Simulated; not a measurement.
# λ, α²F and ρ(T) of CrPdO2 (R-3m)

Question: is the lattice of CrPdO2 (R-3m) stable, and if so, what are its coupling constant and resistivity?

Main program and level: unnamed code; DFT PBEsol, scalar-relativistic, plane waves, PAW.

**Measured values to reproduce.**

For PdCrO2 (average of three measurements on two single crystals), “Quantum Oscillations and Magnetic Reconstruction in the Delafossite PdCrO2” (2015, arxiv:1504.08104) gives, by transport on bar-shaped crystals: in-plane resistivity at 295 K (in-plane resistivity at room temperature) 8.2 ± 1 μΩ cm.

For PdCrO2 (sintered pressed pellet), “Critical behavior of the metallic triangular-lattice Heisenberg antiferromagnet PdCrO2” (2009, arxiv:0903.5206) gives, by low-temperature specific heat: Sommerfeld coefficient γ (electronic specific-heat coefficient in the antiferromagnetic state …) 1.4 ± 0.2 mJ/(mol K²).

Most raw output is cut from this account.

## 1. Set-up

Symmetry: R-3m, No. 166, trigonal system. Conventional cell: a = 2.944 Å, b = 2.944 Å, c = 18.058 Å, α = 90.00°, β = 90.00°, γ = 120.00°. Cr has 6 O at 1.97 Å nearest. Pd has 2 O at 2.01 Å nearest. Nearest to O lie 3 Cr at 1.97 Å and 1 Pd at 2.01 Å. Farther neighbours and most contacts between anions are not listed.

## 2. Relaxing cell and atoms

Lattice constant and positions set the bands and the force constants, so the cell is relaxed first.

File input.yaml:

```yaml
crystal:
  lattice:
    - [1.4720562901, 0.8498920953, 6.0193976397]
    - [-1.4720562901, 0.8498920953, 6.0193976397]
    - [0.0, -1.6997841907, 6.0193976397]
  atoms:
    - { symbol: Cr, position: [0.5, 0.5, 0.5], spin: 2.53 }
    - { symbol: Pd, position: [0.0, 0.0, 0.0] }
    - { symbol: O, position: [0.88867409, 0.88867409, 0.88867409] }
    - { symbol: O, position: [0.11132591, 0.11132591, 0.11132591] }
kpoints:
  mp_grid: { grid: [12, 12, 12] }
hamiltonian:
  xc: pbesol
scf:
  occupations: { method: gaussian, width: 0.1 }
output:
  forces: true
  stress: true
  eigenvalues: true
  populations: true
  write_density: true
  write_potential: true
  elf: true
  volumetric_format: npy
magnetization:
  spin_polarized: true
relax:
  adjacent_minimum: "off"
  f_tol: 0.005
  max_steps: 80
  cell: { stress_tol: 0.05 }
```

Started as:

```
dft run input.yaml --threads 4 --pin off --max-ram 16384MiB --backend cpu --events-out ev --progress --plain --runs-dir out
```

It took 73 s on 4 threads of Arm Neoverse V1, shared host; peak memory 0.68 GiB.

The steps of the relaxation:

| step | energy less that of the first step (eV) | largest force component (eV/Å) | pressure (GPa) | volume (Å³) |
| --- | --- | --- | --- | --- |
| 1 | 0.0000 | 0.1930 | -4.93 | 45.18 |
| 2 | -0.0182 | 0.1312 | -1.61 | 44.44 |
| 3 | -0.0216 | 0.0266 | 0.07 | 44.11 |
| 4 | -0.0216 | 0.0064 | 0.02 | 44.13 |
| 5 | -0.0215 | 0.0003 | 0.00 | 44.14 |
| 6* | -0.0178 | 0.0003 | -0.14 | 44.14 |
| 7 | -0.0179 | 0.0002 | 0.00 | 44.11 |
| 8* | -0.0178 | 0.0002 | 0.00 | 44.11 |

Relaxation steps marked * repeat the geometry before them on a plane-wave basis chosen anew for their cell, so energy and pressure can jump there.

The run keeps the 12 symmetry operations that it works with, so distortions that break them were not tested.

| conventional cell, symmetrised | before | after | change |
| --- | --- | --- | --- |
| a (Å) | 2.944 | 2.920 | -0.8 % |
| b (Å) | 2.944 | 2.920 | -0.8 % |
| c (Å) | 18.058 | 17.919 | -0.8 % |
| volume (Å³/atom) | 11.30 | 11.03 | -2.4 % |

The relaxed structure:

```xyz
4
Lattice="1.4600 0.8429 5.9730 -1.4600 0.8429 5.9730 0.0000 -1.6859 5.9730" Properties=species:S:1:pos:R:3 pbc="T T T"
Cr    0.0000    0.0000    8.9595
Pd    0.0000    0.0000    0.0000
O     0.0000    0.0000   15.9199
O     0.0000    0.0000    1.9991
```

Numbers from this step:

- magnetization: 2.806 μB
- absolute magnetization: 2.914 μB
- site moments: 2.265, -0.009593, 0.008460, 0.008460 μB
- pressure: -0.004883 GPa
- volume per atom: 11.03 Å³/atom
- metallic on mesh: yes
- gap on the k-mesh: 0 eV

Spin density in the ac plane of the conventional cell at fractional y = 0.000, with atoms of Cr and Pd and O within 0.2 Å of it.

Values in e/Å³, 24 rows by 14 columns, each cell a mean:
```
0.0 0.0 0.0 0.0 0.0 0.0 0.0 0.0 0.0 0.0 0.0 0.0 0.0 0.0
0.0 0.0 0.0 0.0 0.0 0.0 0.0 0.0 0.0 0.0 0.0 0.0 0.0 0.0
0.0 0.0 0.0 0.0 0.0 0.0 0.0 0.0 0.0 0.0 0.0 0.0 0.0 0.0
0.0 0.0 0.0 0.0 0.1 0.1 0.2 0.2 0.2 0.1 0.1 0.0 0.0 0.0
0.0 0.0 0.0 0.0 0.1 0.1 0.1 0.1 0.1 0.1 0.1 0.0 0.0 0.0
0.0 0.0 0.0 0.0 0.0 0.0 0.0 0.0 0.0 0.0 0.0 0.0 0.0 0.0
0.0 0.0 0.0 0.0 0.0 0.0 0.0 0.0 0.0 0.0 0.0 0.0 0.0 0.0
0.0 0.0 0.0 0.0 0.0 0.0 0.0 0.0 0.0 0.0 0.0 0.0 0.0 0.0
0.0 0.0 0.0 0.0 0.0 0.0 0.0 0.0 0.0 0.0 0.0 0.0 0.0 0.0
0.0 0.0 0.0 0.0 0.0 0.0 0.0 0.0 0.0 0.0 0.0 0.0 0.0 0.0
0.3 0.2 0.1 0.1 0.0 0.0 0.0 0.0 0.0 0.0 0.0 0.1 0.1 0.2
2.8 2.1 1.1 0.5 0.2 0.1 0.0 0.0 0.0 0.1 0.2 0.6 1.3 2.3
1.9 1.4 0.7 0.3 0.1 0.0 0.0 0.0 0.0 0.1 0.2 0.4 0.9 1.6
0.1 0.1 0.1 0.0 0.0 0.0 0.0 0.0 0.0 0.0 0.0 0.0 0.1 0.1
0.0 0.0 0.0 0.0 0.0 0.0 0.0 0.0 0.0 0.0 0.0 0.0 0.0 0.0
0.0 0.0 0.0 0.0 0.0 0.0 0.0 0.0 0.0 0.0 0.0 0.0 0.0 0.0
0.0 0.0 0.0 0.0 0.0 0.0 0.0 0.0 0.0 0.0 0.0 0.0 0.0 0.0
0.0 0.0 0.0 0.0 0.0 0.0 0.0 0.0 0.0 0.0 0.0 0.0 0.0 0.0
0.0 0.0 0.0 0.0 0.0 0.0 0.0 0.0 0.0 0.0 0.0 0.0 0.0 0.0
0.0 0.0 0.0 0.0 0.1 0.1 0.1 0.1 0.1 0.1 0.1 0.0 0.0 0.0
0.0 0.0 0.0 0.0 0.0 0.1 0.2 0.2 0.1 0.1 0.0 0.0 0.0 0.0
0.0 0.0 0.0 0.0 0.0 0.0 0.0 0.0 0.0 0.0 0.0 0.0 0.0 0.0
0.0 0.0 0.0 0.0 0.0 0.0 0.0 0.0 0.0 0.0 0.0 0.0 0.0 0.0
0.0 0.0 0.0 0.0 0.0 0.0 0.0 0.0 0.0 0.0 0.0 0.0 0.0 0.0
```
Columns run along a (2.9 Å), rows up along c (17.9 Å), edges of the conventional cell, whose origin can differ from the input's. Atoms in or near the plane, at fractional coordinates: Cr at (0.00, 0.50), Pd at (0.00, 0.00), O at (0.00, 0.89), O at (0.00, 0.11).

Electrostatic potential energy in the ac plane of the conventional cell at fractional y = 0.000, with atoms of Cr and Pd and O within 0.2 Å of it. With pseudopotentials it is smooth inside the atoms' cores, unlike the true potential.

Values in eV, 24 rows by 14 columns, each cell a mean:
```
-28 -27 -22 -10   4  12  15  16  15  11   1 -14 -23 -27
 -4   0   7  13  16  17  17  18  17  17  15  12   5  -1
-31 -30 -21   0  14  14  15  14  15  14  12  -5 -23 -30
 -3   0   5  10   9   5   1   0   2   6  10   9   4  -1
 16  15  15  13  11   7   4   3   4   8  11  14  15  15
 18  18  17  17  16  16  15  14  14  15  16  17  17  18
 18  18  18  17  16  16  15  15  15  16  17  17  18  18
 17  17  16  14  10   5   1  -1   2   6  11  14  16  17
 17  17  16  14  12   8   5   3   5   9  13  15  16  17
 17  17  17  17  17  16  16  16  16  16  17  17  17  17
  4   5   8  11  14  15  15  15  15  14  13  11   7   5
-26 -26 -23 -14   0  10  13  14  13   9  -3 -17 -24 -26
-23 -22 -18  -8   4  11  13  14  13  10   1 -11 -19 -22
 10  11  13  14  15  15  15  15  16  16  15  14  12  11
 18  17  17  17  16  16  15  15  15  16  16  17  17  17
 17  17  16  14  10   5   1  -1   2   6  11  14  16  17
 17  17  16  14  12   8   5   3   5   9  13  15  16  17
 18  18  18  17  17  16  16  16  16  16  17  18  18  18
 17  17  17  16  15  14  13  13  14  15  15  16  17  17
 15  15  14  12   9   5   1  -1   1   6  10  13  14  15
-13 -10  -2   7  10   7   5   4   5   8  10   5  -4 -11
-28 -26 -16   3  15  16  16  16  16  16  13  -2 -19 -27
 -4   0   5  11  15  16  17  17  17  16  14  10   4  -1
-31 -31 -28 -17   0  11  15  16  14   9  -4 -20 -28 -31
```
Columns run along a (2.9 Å; values clipped at the 3rd and 97th percentile), rows up along c (17.9 Å), edges of the conventional cell, whose origin can differ from the input's. Atoms in or near the plane, at fractional coordinates: Cr at (0.00, 0.50), Pd at (0.00, 0.00), O at (0.00, 0.89), O at (0.00, 0.11).

Valence density in the ac plane of the conventional cell at fractional y = 0.000, with atoms of Cr and Pd and O within 0.2 Å of it. It is the smooth field of the valence electrons, not physical close to the nuclei.

Values in e/Å³, 24 rows by 14 columns, each cell a mean:
```
 8  7  5  2  1  0  0  0  0  0  1  3  6  7
 2  1  1  0  0  0  0  0  0  0  0  1  1  1
 6  5  3  1  1  0  0  0  0  0  1  2  4  6
 2  1  1  1  0  0  1  1  1  0  0  1  1  2
 0  0  0  0  0  0  1  1  1  0  0  0  0  0
 0  0  0  0  0  0  0  1  0  0  0  0  0  0
 0  0  0  0  0  0  0  0  0  0  0  0  0  0
 0  0  0  0  0  1  1  1  1  1  0  0  0  0
 0  0  0  0  0  1  1  1  1  1  0  0  0  0
 0  0  0  0  0  0  0  0  0  0  0  0  0  0
 1  1  0  0  0  0  0  1  0  0  0  0  0  1
14 11  6  2  1  0  0  0  0  0  1  3  7 11
 9  7  4  1  1  0  0  0  0  0  1  2  4  8
 0  0  0  0  0  0  0  0  0  0  0  0  0  0
 0  0  0  0  0  0  0  0  0  0  0  0  0  0
 0  0  0  0  0  1  1  1  1  1  0  0  0  0
 0  0  0  0  0  1  1  1  1  1  0  0  0  0
 0  0  0  0  0  0  0  0  0  0  0  0  0  0
 0  0  0  0  0  0  1  1  1  0  0  0  0  0
 0  0  0  0  0  0  1  1  1  0  0  0  0  0
 3  3  2  1  0  0  0  0  0  0  1  1  2  3
 6  5  3  1  0  0  0  0  0  0  1  2  3  5
 1  1  1  0  0  0  0  0  0  0  0  1  1  1
10 10  7  3  1  0  0  0  0  0  1  4  8 10
```
Columns run along a (2.9 Å), rows up along c (17.9 Å), edges of the conventional cell, whose origin can differ from the input's. Atoms in or near the plane, at fractional coordinates: Cr at (0.00, 0.50), Pd at (0.00, 0.00), O at (0.00, 0.89), O at (0.00, 0.11).

The largest force is now 1.6e-4 eV/Å and the largest stress component 0.0055 GPa.

## 3. Relaxing tightly for phonons

Residual forces and stress shift phonon frequencies, so the cell is relaxed again, with tight thresholds and the mesh and smearing of this input.

File input.yaml:

```yaml
crystal:
  lattice:
    - [1.4600184392, 0.8429420389, 5.9730109873]
    - [-1.4600184392, 0.8429420389, 5.9730109873]
    - [0.0, -1.6858840779, 5.9730109873]
  atoms:
    - { symbol: Cr, position: [0.5, 0.5, 0.5], spin: 2.49 }
    - { symbol: Pd, position: [0.0, 0.0, 0.0] }
    - { symbol: O, position: [0.8884372536, 0.8884372536, 0.8884372536] }
    - { symbol: O, position: [0.1115627464, 0.1115627464, 0.1115627464] }
kpoints:
  mp_grid: { grid: [12, 12, 12] }
hamiltonian:
  xc: pbesol
scf:
  occupations: { method: gaussian, width: 0.15 }
output:
  forces: true
  stress: true
  eigenvalues: true
  populations: true
magnetization:
  spin_polarized: true
relax:
  adjacent_minimum: "off"
  f_tol: 0.001
  max_steps: 60
  cell: { stress_tol: 0.01 }
```

It took 53 s on 4 threads; peak memory 0.65 GiB; 3.3 min of CPU time.

Little changed from the start: no atom moved by 0.005 Å and no cell edge by 0.1 %.

This step gave:

```
magnetization          : 2.789 μB
absolute magnetization : 2.901 μB
site moments           : 2.256, -0.01443, 0.007636, 0.007636 μB
pressure               : 7.65e-4 GPa
volume per atom        : 11.02 Å³/atom
```

The largest force is now 4.6e-4 eV/Å and the largest stress component 0.0016 GPa, small enough for phonons.

## 4. Phonons: q 2×2×2, k 6×6×6

Couplings are defined for a stable lattice alone, so phonons come first.

File input.yaml:

```yaml
crystal:
  lattice:
    - [1.4593995471, 0.8425847214, 5.9758005067]
    - [-1.4593995471, 0.8425847214, 5.9758005067]
    - [0.0, -1.6851694428, 5.9758005067]
  atoms:
    - { symbol: Cr, position: [0.5, 0.5, 0.5], spin: 2.48 }
    - { symbol: Pd, position: [0.0, 0.0, 0.0] }
    - { symbol: O, position: [0.8884321923, 0.8884321923, 0.8884321923] }
    - { symbol: O, position: [0.1115678077, 0.1115678077, 0.1115678077] }
kpoints:
  mp_grid: { grid: [6, 6, 6] }
hamiltonian:
  xc: pbesol
scf:
  occupations: { method: gaussian, width: 0.15 }
output:
  eigenvalues: true
  populations: true
magnetization:
  spin_polarized: true
phonons:
  method: dfpt
  qmesh: [2, 2, 2]
  temperatures: { t_max: 1000, t_step: 50 }
  qpath:
    path:
      - [[0.0, 0.0, 0.0], [0.5, 0.5, 0.5], [0.82007943, 0.17992057, 0.5]]
      - [[0.5, -0.17992057, 0.17992057], [0.5, 0.0, 0.0], [0.0, 0.0, 0.0], [0.33996028, -0.33996028, 0.0]]
      - [[0.66003972, 0.0, 0.33996028], [0.5, 0.0, 0.5], [0.0, 0.0, 0.0]]
    npoints: 10
```

Run time: 6.1 min. Hardware: 4 threads; peak memory 1.3 GiB; 24 min of CPU time.

This step gave:

```
magnetization                                                                  : 2.939 μB
absolute magnetization                                                         : 2.990 μB
site moments                                                                   : 2.270, 0.07778, 0.01100, 0.01100 μB
zero point energy                                                              : 0.2746 eV/cell
share of imaginary modes in the plain interpolation between solved wavevectors : 0
highest frequency, solved or plainly interpolated                              : 663.8 cm⁻¹
Debye temperature (second moment)                                              : 766 K
```

Solved on the 2×2×2 mesh alone; all other wavevectors are interpolated. Phonon branches along the path, in cm⁻¹:

| point | branch 1 | branch 2 | branch 3 | branch 4 | branch 9 | branch 10 | branch 11 | branch 12 |
| --- | --- | --- | --- | --- | --- | --- | --- | --- |
| Γ | 0 | 0 | 0 | 147 | 522 | 522 | 627 | 653 |
| halfway | 38 | 38 | 116 | 130 | 513 | 513 | 630 | 659 |
| T | 67 | 67 | 101 | 101 | 495 | 495 | 634 | 664 |
| halfway | 112 | 127 | 180 | 202 | 514 | 519 | 612 | 648 |
| H2 | 134 | 138 | 193 | 214 | 493 | 506 | 615 | 627 |
| jump to H0 | 134 | 138 | 193 | 214 | 493 | 506 | 615 | 627 |
| halfway | 124 | 150 | 195 | 210 | 485 | 510 | 620 | 624 |
| L | 117 | 154 | 200 | 210 | 488 | 513 | 617 | 628 |
| halfway | 96 | 109 | 126 | 190 | 515 | 532 | 616 | 639 |
| Γ | 0 | 0 | 0 | 147 | 522 | 522 | 627 | 653 |
| halfway | 104 | 121 | 131 | 222 | 518 | 531 | 614 | 634 |
| S0 | 133 | 139 | 193 | 213 | 494 | 505 | 616 | 626 |
| jump to S2 | 133 | 139 | 193 | 213 | 494 | 505 | 616 | 626 |
| halfway | 123 | 135 | 182 | 232 | 497 | 514 | 608 | 634 |
| F | 113 | 135 | 178 | 239 | 501 | 519 | 604 | 637 |
| halfway | 97 | 107 | 135 | 194 | 523 | 525 | 614 | 642 |
| Γ | 0 | 0 | 0 | 147 | 522 | 522 | 627 | 653 |

Lowest modes at the softest wavevector of the mesh. Modes at q = (0.500, 0.500, 0.500), with each element's share of the kinetic energy:

| mode | frequency (cm⁻¹) | Cr % | Pd % | O % |
| --- | --- | --- | --- | --- |
| 1 | 67.3 | 65 | 0 | 35 |
| 2 | 67.3 | 65 | 0 | 35 |
| 3 | 101.0 | 0 | 99 | 1 |
| 4 | 101.0 | 0 | 99 | 1 |
| 5 | 185.8 | 0 | 95 | 5 |
| 6 | 252.2 | 82 | 0 | 18 |

Displacements in mode 2 (67.3 cm⁻¹), the largest set to 1, in the home cell (x, y, z of the real part, then of the imaginary part):
```
Cr1  0.38 -1.00  0.00 -0.05 -0.02  0.00
Pd2  0.00  0.00  0.00  0.00  0.00  0.00
O3  -0.35  0.93  0.00  0.05  0.02  0.00
O4  -0.35  0.93  0.00  0.05  0.02  0.00
```

Displacements in mode 6 (252.2 cm⁻¹), the largest set to 1, in the home cell:
```
Cr1  0.00  0.00 -1.00
Pd2  0.00  0.00  0.00
O3   0.00  0.00  0.60
O4   0.00  0.00  0.60
```

Among the solved wavevectors the lowest mode, translations apart, is 67.3 cm⁻¹, so these are real on this k mesh.

## 5. Coupling and resistivity: q 2×2×2, k 6×6×6, scattering 12×12×12

The cheapest meshes give a first estimate and the cost of a run.

Edit input.yaml of step 4 so:

```diff
@@ -31 +31,5 @@
     npoints: 10
+  electrical_resistivity:
+    mesh: [12, 12, 12]
+    temperatures: [20.0, 50.0, 80.0, 100.0, 150.0, 200.0, 273.0, 300.0, 400.0, 500.0, 600.0, 800.0]
+  electron_occupations: "off"
```

The job ended after 10 min (4 threads; peak memory 1.9 GiB; 39 min of CPU time).

This step gave:

```
resistivity at 300 K                            : 34.78 μΩ cm, mean of the axes
resistivity times mean free path                : 17.3, 17.3, 177 × 10⁻¹⁶ Ω m² (xx, yy, zz)
coupling constant λ, spin up                    : 0.06723
coupling constant λ, spin down                  : 0.1011
log mean phonon energy ħω_log, spin up          : 24.57 meV
log mean phonon energy ħω_log, spin down        : 28.28 meV
density of states at the Fermi level, spin up   : 0.3409 states/eV a spin and cell
density of states at the Fermi level, spin down : 0.3831 states/eV a spin and cell
transport coupling constant λ_tr, spin up       : 0.07475, 0.07475, 0.0721 (xx, yy, zz)
transport coupling constant λ_tr, spin down     : 0.1095, 0.1095, 0.1135 (xx, yy, zz)
Drude plasma energy, spin up                    : 2.689, 2.689, 0.2597 eV (xx, yy, zz)
Drude plasma energy, spin down                  : 2.83, 2.83, 1.04 eV (xx, yy, zz)
```

One curve a spin channel. Table of Eliashberg function α²F by phonon energy:

| phonon energy (meV) | α²F up | α²F tr up | α²F down | α²F tr down |
| --- | --- | --- | --- | --- |
| 2.5 | 0 | 0 | 3.9e-5 | 0 |
| 5.0 | 1.0e-4 | 0 | 4.6e-4 | 1.0e-4 |
| 7.5 | 2.2e-4 | 2.0e-4 | 0.00137 | 5.3e-4 |
| 10.0 | 7.2e-4 | 7.1e-4 | 0.00345 | 0.00247 |
| 12.5 | 0.00438 | 0.00545 | 0.0152 | 0.0183 |
| 15.0 | 0.0710 | 0.102 | 0.118 | 0.185 |
| 17.5 | 0.0556 | 0.0414 | 0.0483 | 0.0414 |
| 20.0 | 0.00427 | 0.00431 | 0.00380 | 0.00340 |
| 22.5 | 0.0170 | 0.0194 | 0.00805 | 0.00965 |
| 25.0 | 0.00104 | 9.4e-4 | 0.00198 | 0.00138 |
| 27.5 | 0.0325 | 0.0366 | 0.0139 | 0.0157 |
| 30.0 | 0.0148 | 0.0150 | 0.0086 | 0.00764 |
| 32.5 | 0.00949 | 0.0116 | 0.00909 | 0.00901 |
| 35.0 | 0.00536 | 0.00616 | 0.00669 | 0.00699 |
| 37.5 | 0.00473 | 0.00530 | 0.00436 | 0.00444 |
| 40.0 | 0.0035 | 0.0036 | 0.00336 | 0.00309 |
| 42.5 | 0.00334 | 0.0036 | 0.00258 | 0.00234 |
| 45.0 | 0.00439 | 0.00519 | 0.00250 | 0.00290 |
| 47.5 | 0.0150 | 0.0180 | 0.00485 | 0.00618 |
| 50.0 | 0.0104 | 0.0128 | 0.00391 | 0.00522 |
| 52.5 | 6.8e-4 | 0.00110 | 8.5e-5 | 8.5e-5 |
| 55.0 | 5.6e-4 | 7.6e-4 | 4.6e-4 | 3.9e-4 |
| 57.5 | 0.0258 | 0.0276 | 0.0412 | 0.0294 |
| 60.0 | 0.0156 | 0.0176 | 0.0363 | 0.0295 |
| 62.5 | 0.0241 | 0.0269 | 0.0682 | 0.0614 |
| 65.0 | 0.0165 | 0.0189 | 0.0371 | 0.0392 |
| 67.5 | 0 | 0 | 0 | 0 |
| 70.0 | 0 | 0 | 0 | 0 |
| 72.5 | 0 | 0 | 0 | 0 |
| 75.0 | 0.0104 | 0.0112 | 0.0602 | 0.0675 |
| 77.5 | 0.0362 | 0.0327 | 0.185 | 0.154 |
| 80.0 | 0.00771 | 0.00591 | 0.0465 | 0.0351 |

By its own test the run is not converged in the mesh. λ = 0.0852 and 34.8 μΩ cm at 300 K. The run's own test puts 167 % between its two finest meshes on the component of the resistivity at 300 K that moves most, so it is not converged. By the run's own test λ of one spin channel moves by 180 % between its two finest scattering meshes.

[end of part 1 of 2]

[Logs are printed without paths, hosts, clocks, repeated set-up lines and the standing remarks that a program may print on its own settings, such as how far it seeks lower states.]

[Hosts, paths, dates, database ids (printed as entryN), source tags and the programs' standing remarks are cut or masked in the printed files.]
